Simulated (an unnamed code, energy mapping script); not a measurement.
# Spin model of CrSe2 from collinear orders, part 2 of 3

How strongly do the moments of CrSe2 couple under LDA+U (2.8 eV)? The plan is to run several orders and fit a Heisenberg model.

LDA with U = 2.8 eV on Cr d, ortho-atomic projectors, low accuracy preset; plane waves, U on orthogonalised atomic orbitals unless named otherwise, collinear spin, no spin–orbit coupling.

So far. Step 4 (Run 2 (compensated +−; cell A, 6 atoms)): The run ends antiferromagnetic, 77.96 meV a magnetic atom above the parallel order of its cell (energies taken at zero occupation width, not the printed F). Step 5 (Parallel start in cell B (6 atoms)): The run ends ferromagnetic. For each magnetic atom its energy differs from the parallel run of the first cell by -2.23 meV, an error that one common reference would have brought in.

## (6) Run 4 (compensated +−; cell B, 6 atoms)

This order reverses 4 of the 6 neighbours at 3.53 Å, 0 of the 2 neighbours at 5.77 Å and 4 of the 6 neighbours at 6.11 Å, counted for an average magnetic atom.

The input, input.yaml:

```yaml
crystal:
  lattice:
    - [-3.528065804, 0.0, 0.0]
    - [0.0, 0.0, -5.773026863]
    - [0.0, -6.110789224, 0.0]
  atoms:
    - { symbol: Cr, position: [0.5, 0.0, 0.5], spin: 3.0 }
    - { symbol: Cr, position: [0.0, 0.0, 0.0], spin: -3.0 }
    - { symbol: Se, position: [0.0, 0.24714899, 0.333333334] }
    - { symbol: Se, position: [0.499999999, 0.24714899, 0.833333334] }
    - { symbol: Se, position: [0.500000001, 0.75285101, 0.166666666] }
    - { symbol: Se, position: [0.0, 0.75285101, 0.666666666] }
magnetization:
  spin_polarized: true
kpoints:
  mp_grid: { grid: [10, 6, 6] }
hamiltonian:
  xc: lda
  hubbard:
    sites:
      - { species: Cr, l: d, u_eff: 2.8 }
      - { site: 0, l: d, u_eff: 2.8, starting_ns: [{ spin: up, occupation_matrix: cr1_major }, { spin: down, occupation_matrix: cr1_minor }] }
      - { site: 1, l: d, u_eff: 2.8, starting_ns: [{ spin: up, occupation_matrix: cr1_minor }, { spin: down, occupation_matrix: cr1_major }] }
    projectors: ortho-atomic
    occupation_matrices:
      cr1_major:
        matrix:
          - [0.953, 0.0, 0.0, 0.0, 0.0]
          - [0.0, 0.702, 0.0, 0.0, -0.165]
          - [0.0, 0.0, 0.702, -0.165, 0.0]
          - [0.0, 0.0, -0.165, 0.842, 0.0]
          - [0.0, -0.165, 0.0, 0.0, 0.842]
      cr1_minor:
        matrix:
          - [0.081, 0.0, 0.0, 0.0, 0.0]
          - [0.0, 0.23, 0.0, 0.0, 0.103]
          - [0.0, 0.0, 0.23, 0.103, 0.0]
          - [0.0, 0.0, 0.103, 0.157, 0.0]
          - [0.0, 0.103, 0.0, 0.0, 0.157]
scf:
  occupations: { method: fermi_dirac, width: 0.05 }
output:
  eigenvalues: true
accuracy: low
```

Run with:

```
> dft run input.yaml --threads 4 --pin off --max-ram 8192MiB --backend cpu --events-out ev --progress --plain --runs-dir out
```

Numbers of over 12 decimals in the logs are rounded to 6 here.

Log:

```text
[...]
Crystal: 6 atoms, lattice volume = 124.462 Å³
Basis set: ecut = 420 eV, 2457 PW (Γ)
Bands: 59, of which v1, the nominal top of the filled ones, is band 46 counted from 1 (45 counted from 0)
Symmetry: 4 space group operations
[...]
k-points: 120 of 360
[...]
Starting moments: Σ|m| = 6 μB on 2 of 6 sites
[...]
k-point 1 ↑: bands = [... 42 lower, 8.0678, 8.4173, 9.4974, 9.8431, 10.0800, 11.4066, 11.5181, 11.5899, ... 9 higher]
  k-point 2 ↑: bands = [... 42 lower, 8.3608, 8.6293, 8.8303, 9.5105, 9.7504, 11.4176, 11.5898, 11.8091, ... 9 higher]
  k-point 119 ↓: bands = [... 42 lower, 8.1572, 8.2377, 8.3014, 8.4298, 8.4558, 11.1916, 11.3459, 12.2153, ... 9 higher]
Occupation matrices written to <dir>
[key lines of the parts left out:]
SCF converged after 15 iterations
Magnetization: -0.0000 μB (46.0000 up, 46.0000 down)
Free energy (F): -28176.977586 eV
Fermi energy:    9.168419 eV
```

It took 66 s on 4 threads of Arm Neoverse N1, shared host; peak memory 1.5 GiB; 4.3 min of CPU time.

The run ends antiferromagnetic, 79.81 meV a magnetic atom above the parallel order of its cell (energies taken at zero occupation width, not the printed F).

## (7) Order 5: parallel, cell C of 9 atoms

A new cell needs its own zero of energy.

The input, input.yaml:

```yaml
crystal:
  lattice:
    - [-3.528065804, 0.0, 0.0]
    - [1.764032902, -3.055394612, -5.773026863]
    - [0.0, -6.110789224, 5.773026863]
  atoms:
    - { symbol: Cr, position: [0.333333333, 0.666666667, 0.666666667], spin: 3.0 }
    - { symbol: Cr, position: [0.666666667, 0.333333333, 0.333333333], spin: 3.0 }
    - { symbol: Cr, position: [0.0, 0.0, 0.0], spin: 3.0 }
    - { symbol: Se, position: [0.526827441, 0.053654882, 0.806505892] }
    - { symbol: Se, position: [0.860160774, 0.720321549, 0.473172559] }
    - { symbol: Se, position: [0.193494107, 0.386988216, 0.139839226] }
    - { symbol: Se, position: [0.139839226, 0.279678451, 0.526827441] }
    - { symbol: Se, position: [0.473172559, 0.946345118, 0.193494108] }
    - { symbol: Se, position: [0.806505893, 0.613011784, 0.860160774] }
magnetization:
  spin_polarized: true
kpoints:
  mp_grid: { grid: [11, 11, 5] }
hamiltonian:
  xc: lda
  hubbard:
    sites:
      - { species: Cr, l: d, u_eff: 2.8 }
      - { site: 0, l: d, u_eff: 2.8, starting_ns: [{ spin: up, occupation_matrix: cr1_major }, { spin: down, occupation_matrix: cr1_minor }] }
      - { site: 1, l: d, u_eff: 2.8, starting_ns: [{ spin: up, occupation_matrix: cr1_major }, { spin: down, occupation_matrix: cr1_minor }] }
      - { site: 2, l: d, u_eff: 2.8, starting_ns: [{ spin: up, occupation_matrix: cr1_major }, { spin: down, occupation_matrix: cr1_minor }] }
    projectors: ortho-atomic
    occupation_matrices:
      cr1_major:
        matrix:
          - [0.953, 0.0, 0.0, 0.0, 0.0]
          - [0.0, 0.702, 0.0, 0.0, -0.165]
          - [0.0, 0.0, 0.702, -0.165, 0.0]
          - [0.0, 0.0, -0.165, 0.842, 0.0]
          - [0.0, -0.165, 0.0, 0.0, 0.842]
      cr1_minor:
        matrix:
          - [0.081, 0.0, 0.0, 0.0, 0.0]
          - [0.0, 0.23, 0.0, 0.0, 0.103]
          - [0.0, 0.0, 0.23, 0.103, 0.0]
          - [0.0, 0.0, 0.103, 0.157, 0.0]
          - [0.0, 0.103, 0.0, 0.0, 0.157]
scf:
  occupations: { method: fermi_dirac, width: 0.05 }
output:
  eigenvalues: true
accuracy: low
```

Log:

```text
[...]
Crystal: 9 atoms, lattice volume = 186.693 Å³
Basis set: ecut = 420 eV, 3639 PW (Γ)
Bands: 89, of which v1, the nominal top of the filled ones, is band 69 counted from 1 (68 counted from 0)
Symmetry: 12 space group operations
[...]
k-points: 168 of 605
[...]
Starting moments: Σ|m| = 9 μB on 3 of 9 sites
[...]
k-point 0 ↑: bands = [... 65 lower, 7.7883, 7.7883, 7.8005, 8.5081, 8.5081, 8.9468, 8.9468, 10.0911, ... 16 higher]
  k-point 1 ↑: bands = [... 65 lower, 7.7703, 7.8853, 8.0854, 8.4858, 8.6452, 8.6914, 9.2271, 9.7943, ... 16 higher]
  k-point 2 ↑: bands = [... 65 lower, 7.7221, 8.0619, 8.3645, 8.4763, 8.5400, 9.1394, 9.2037, 9.4976, ... 16 higher]
  k-point 167 ↓: bands = [... 65 lower, 8.2969, 11.3237, 11.9191, 11.9503, 12.4225, 12.5495, 12.5559, 12.7141, ... 16 higher]
Occupation matrices written to <dir>
[key lines of the parts left out:]
SCF converged after 14 iterations
Magnetization: 7.5645 μB (72.7823 up, 65.2177 down)
Free energy (F): -42265.697201 eV
Fermi energy:    9.105101 eV
```

Run time: 3.6 min. Hardware: 4 threads; peak memory 4 GiB.

The run ends ferromagnetic. For each magnetic atom its energy differs from the parallel run of the first cell by -0.98 meV, an error that one common reference would have brought in.

## (8) Uncompensated ++− start in cell C (9 atoms)

This order reverses 2.67 of the 6 neighbours at 3.53 Å, 1.33 of the 2 neighbours at 5.77 Å and 4 of the 6 neighbours at 6.11 Å, counted for an average magnetic atom.

Edit input.yaml of step 7 so:

```diff
@@ -8,3 +8,3 @@
     - { symbol: Cr, position: [0.666666667, 0.333333333, 0.333333333], spin: 3.0 }
-    - { symbol: Cr, position: [0.0, 0.0, 0.0], spin: 3.0 }
+    - { symbol: Cr, position: [0.0, 0.0, 0.0], spin: -3.0 }
     - { symbol: Se, position: [0.526827441, 0.053654882, 0.806505892] }
@@ -26,3 +26,3 @@
       - { site: 1, l: d, u_eff: 2.8, starting_ns: [{ spin: up, occupation_matrix: cr1_major }, { spin: down, occupation_matrix: cr1_minor }] }
-      - { site: 2, l: d, u_eff: 2.8, starting_ns: [{ spin: up, occupation_matrix: cr1_major }, { spin: down, occupation_matrix: cr1_minor }] }
+      - { site: 2, l: d, u_eff: 2.8, starting_ns: [{ spin: up, occupation_matrix: cr1_minor }, { spin: down, occupation_matrix: cr1_major }] }
     projectors: ortho-atomic
```

Log:

```text
[...]
Crystal: 9 atoms, lattice volume = 186.693 Å³
Basis set: ecut = 420 eV, 3639 PW (Γ)
Bands: 89, of which v1, the nominal top of the filled ones, is band 69 counted from 1 (68 counted from 0)
Symmetry: 4 space group operations
[...]
k-points: 168 of 605
[...]
Starting moments: Σ|m| = 9 μB on 3 of 9 sites
[...]
k-point 1 ↑: bands = [... 65 lower, 8.4129, 8.4910, 8.6578, 9.0320, 9.7053, 9.9057, 10.0634, 11.4919, ... 16 higher]
  k-point 2 ↑: bands = [... 65 lower, 8.3480, 8.4680, 8.9747, 9.1697, 9.2262, 9.6516, 9.7207, 11.4233, ... 16 higher]
  k-point 167 ↓: bands = [... 65 lower, 8.0443, 8.1963, 8.4779, 8.8689, 11.0716, 11.3182, 11.9424, 12.0525, ... 16 higher]
Occupation matrices written to <dir>
[key lines of the parts left out:]
SCF converged after 16 iterations
Magnetization: 2.4798 μB (70.2399 up, 67.7601 down)
Free energy (F): -42265.496837 eV
Fermi energy:    9.108398 eV
```

It took 4 min on 4 threads; peak memory 4 GiB; 16 min of CPU time.

The run ends ferrimagnetic, 67.91 meV a magnetic atom above the parallel order of its cell (energies taken at zero occupation width, not the printed F).

## (9) Order 7: parallel, cell D of 6 atoms

The parallel order again, as the reference for this cell.

The input, input.yaml:

```yaml
crystal:
  lattice:
    - [3.528065804, 0.0, 0.0]
    - [-1.764032902, 3.055394612, 0.0]
    - [0.0, 0.0, 11.546053726]
  atoms:
    - { symbol: Cr, position: [0.0, 0.0, 0.0], spin: 3.0 }
    - { symbol: Cr, position: [0.0, 0.0, 0.5], spin: 3.0 }
    - { symbol: Se, position: [0.666666667, 0.333333333, 0.376425505] }
    - { symbol: Se, position: [0.666666667, 0.333333333, 0.876425505] }
    - { symbol: Se, position: [0.333333333, 0.666666667, 0.123574495] }
    - { symbol: Se, position: [0.333333333, 0.666666667, 0.623574495] }
magnetization:
  spin_polarized: true
kpoints:
  mp_grid: { grid: [12, 12, 3] }
hamiltonian:
  xc: lda
  hubbard:
    sites:
      - { species: Cr, l: d, u_eff: 2.8 }
      - { site: 0, l: d, u_eff: 2.8, starting_ns: [{ spin: up, occupation_matrix: cr1_major }, { spin: down, occupation_matrix: cr1_minor }] }
      - { site: 1, l: d, u_eff: 2.8, starting_ns: [{ spin: up, occupation_matrix: cr1_major }, { spin: down, occupation_matrix: cr1_minor }] }
    projectors: ortho-atomic
    occupation_matrices:
      cr1_major:
        matrix:
          - [0.953, 0.0, 0.0, 0.0, 0.0]
          - [0.0, 0.702, 0.0, 0.0, -0.165]
          - [0.0, 0.0, 0.702, -0.165, 0.0]
          - [0.0, 0.0, -0.165, 0.842, 0.0]
          - [0.0, -0.165, 0.0, 0.0, 0.842]
      cr1_minor:
        matrix:
          - [0.081, 0.0, 0.0, 0.0, 0.0]
          - [0.0, 0.23, 0.0, 0.0, 0.103]
          - [0.0, 0.0, 0.23, 0.103, 0.0]
          - [0.0, 0.0, 0.103, 0.157, 0.0]
          - [0.0, 0.103, 0.0, 0.0, 0.157]
scf:
  occupations: { method: fermi_dirac, width: 0.05 }
output:
  eigenvalues: true
accuracy: low
```

Log:

```text
[...]
Crystal: 6 atoms, lattice volume = 124.462 Å³
Basis set: ecut = 420 eV, 2409 PW (Γ)
Bands: 59, of which v1, the nominal top of the filled ones, is band 46 counted from 1 (45 counted from 0)
Symmetry: 24 space group operations
[...]
k-points: 50 of 432
[...]
Starting moments: Σ|m| = 6 μB on 2 of 6 sites
[...]
k-point 0 ↑: bands = [... 42 lower, 7.3356, 7.8010, 8.6910, 9.8699, 9.8699, 10.0893, 10.0893, 10.2179, ... 9 higher]
  k-point 1 ↑: bands = [... 42 lower, 7.5121, 7.7468, 8.9897, 9.7606, 9.9204, 9.9204, 10.0295, 10.0295, ... 9 higher]
  k-point 2 ↑: bands = [... 42 lower, 7.6255, 7.7562, 8.4074, 9.6614, 9.8607, 9.8647, 10.0055, 10.1728, ... 9 higher]
  k-point 49 ↓: bands = [... 42 lower, 7.8276, 7.8276, 12.3101, 12.3512, 12.5807, 12.5807, 12.5919, 12.5919, ... 9 higher]
Occupation matrices written to <dir>
[key lines of the parts left out:]
SCF converged after 14 iterations
Magnetization: 5.0558 μB (48.5279 up, 43.4721 down)
Free energy (F): -28177.131985 eV
Fermi energy:    9.116590 eV
```

It took 23 s on 4 threads; peak memory 0.88 GiB.

The run ends ferromagnetic. For each magnetic atom its energy differs from the parallel run of the first cell by -1.25 meV, an error that one common reference would have brought in.

## (10) Order 8: compensated +−, cell D of 6 atoms

This order reverses 0 of the 6 neighbours at 3.53 Å, 2 of the 2 neighbours at 5.77 Å and 0 of the 6 neighbours at 6.11 Å, counted for an average magnetic atom.

Edit input.yaml of step 9 so:

```diff
@@ -7,3 +7,3 @@
     - { symbol: Cr, position: [0.0, 0.0, 0.0], spin: 3.0 }
-    - { symbol: Cr, position: [0.0, 0.0, 0.5], spin: 3.0 }
+    - { symbol: Cr, position: [0.0, 0.0, 0.5], spin: -3.0 }
     - { symbol: Se, position: [0.666666667, 0.333333333, 0.376425505] }
@@ -22,3 +22,3 @@
       - { site: 0, l: d, u_eff: 2.8, starting_ns: [{ spin: up, occupation_matrix: cr1_major }, { spin: down, occupation_matrix: cr1_minor }] }
-      - { site: 1, l: d, u_eff: 2.8, starting_ns: [{ spin: up, occupation_matrix: cr1_major }, { spin: down, occupation_matrix: cr1_minor }] }
+      - { site: 1, l: d, u_eff: 2.8, starting_ns: [{ spin: up, occupation_matrix: cr1_minor }, { spin: down, occupation_matrix: cr1_major }] }
     projectors: ortho-atomic
```

Log:

```text
[...]
Crystal: 6 atoms, lattice volume = 124.462 Å³
Basis set: ecut = 420 eV, 2409 PW (Γ)
Bands: 59, of which v1, the nominal top of the filled ones, is band 46 counted from 1 (45 counted from 0)
Symmetry: 12 space group operations
[...]
k-points: 50 of 432
[...]
Starting moments: Σ|m| = 6 μB on 2 of 6 sites
[...]
k-point 1 ↑: bands = [... 42 lower, 9.5931, 9.7961, 9.7961, 9.9882, 9.9882, 11.8456, 11.8456, 12.1463, ... 9 higher]
  k-point 2 ↑: bands = [... 42 lower, 9.2527, 9.5905, 9.7232, 9.9504, 10.0825, 11.7309, 11.8843, 12.0345, ... 9 higher]
  k-point 49 ↓: bands = [... 42 lower, 7.5147, 7.5147, 7.5327, 8.5554, 8.5554, 11.0639, 11.0639, 12.3793, ... 9 higher]
Occupation matrices written to <dir>
[key lines of the parts left out:]
SCF converged after 15 iterations
Magnetization: 0.0000 μB (46.0000 up, 46.0000 down)
Free energy (F): -28177.099811 eV
Fermi energy:    9.153117 eV
```

Elapsed: 16 s, on 4 threads; peak memory 0.88 GiB.

The run ends antiferromagnetic, 17.11 meV a magnetic atom above the parallel order of its cell (energies taken at zero occupation width, not the printed F).

[end of part 2 of 3]

[Logs and program files are shortened in this print: banners, set-up blocks, solver, clock and traceback lines can be left out without a mark of their own.]

[Logs are printed without paths, hosts, clocks, repeated set-up lines and the standing remarks that a program may print on its own settings, such as how far it seeks lower states.]

[Hosts, paths, dates, database ids (printed as entryN), source tags and the programs' standing remarks are cut or masked in the printed files.]

[Where a cell is said to come from a database of computed structures, the database is the Materials Project.]
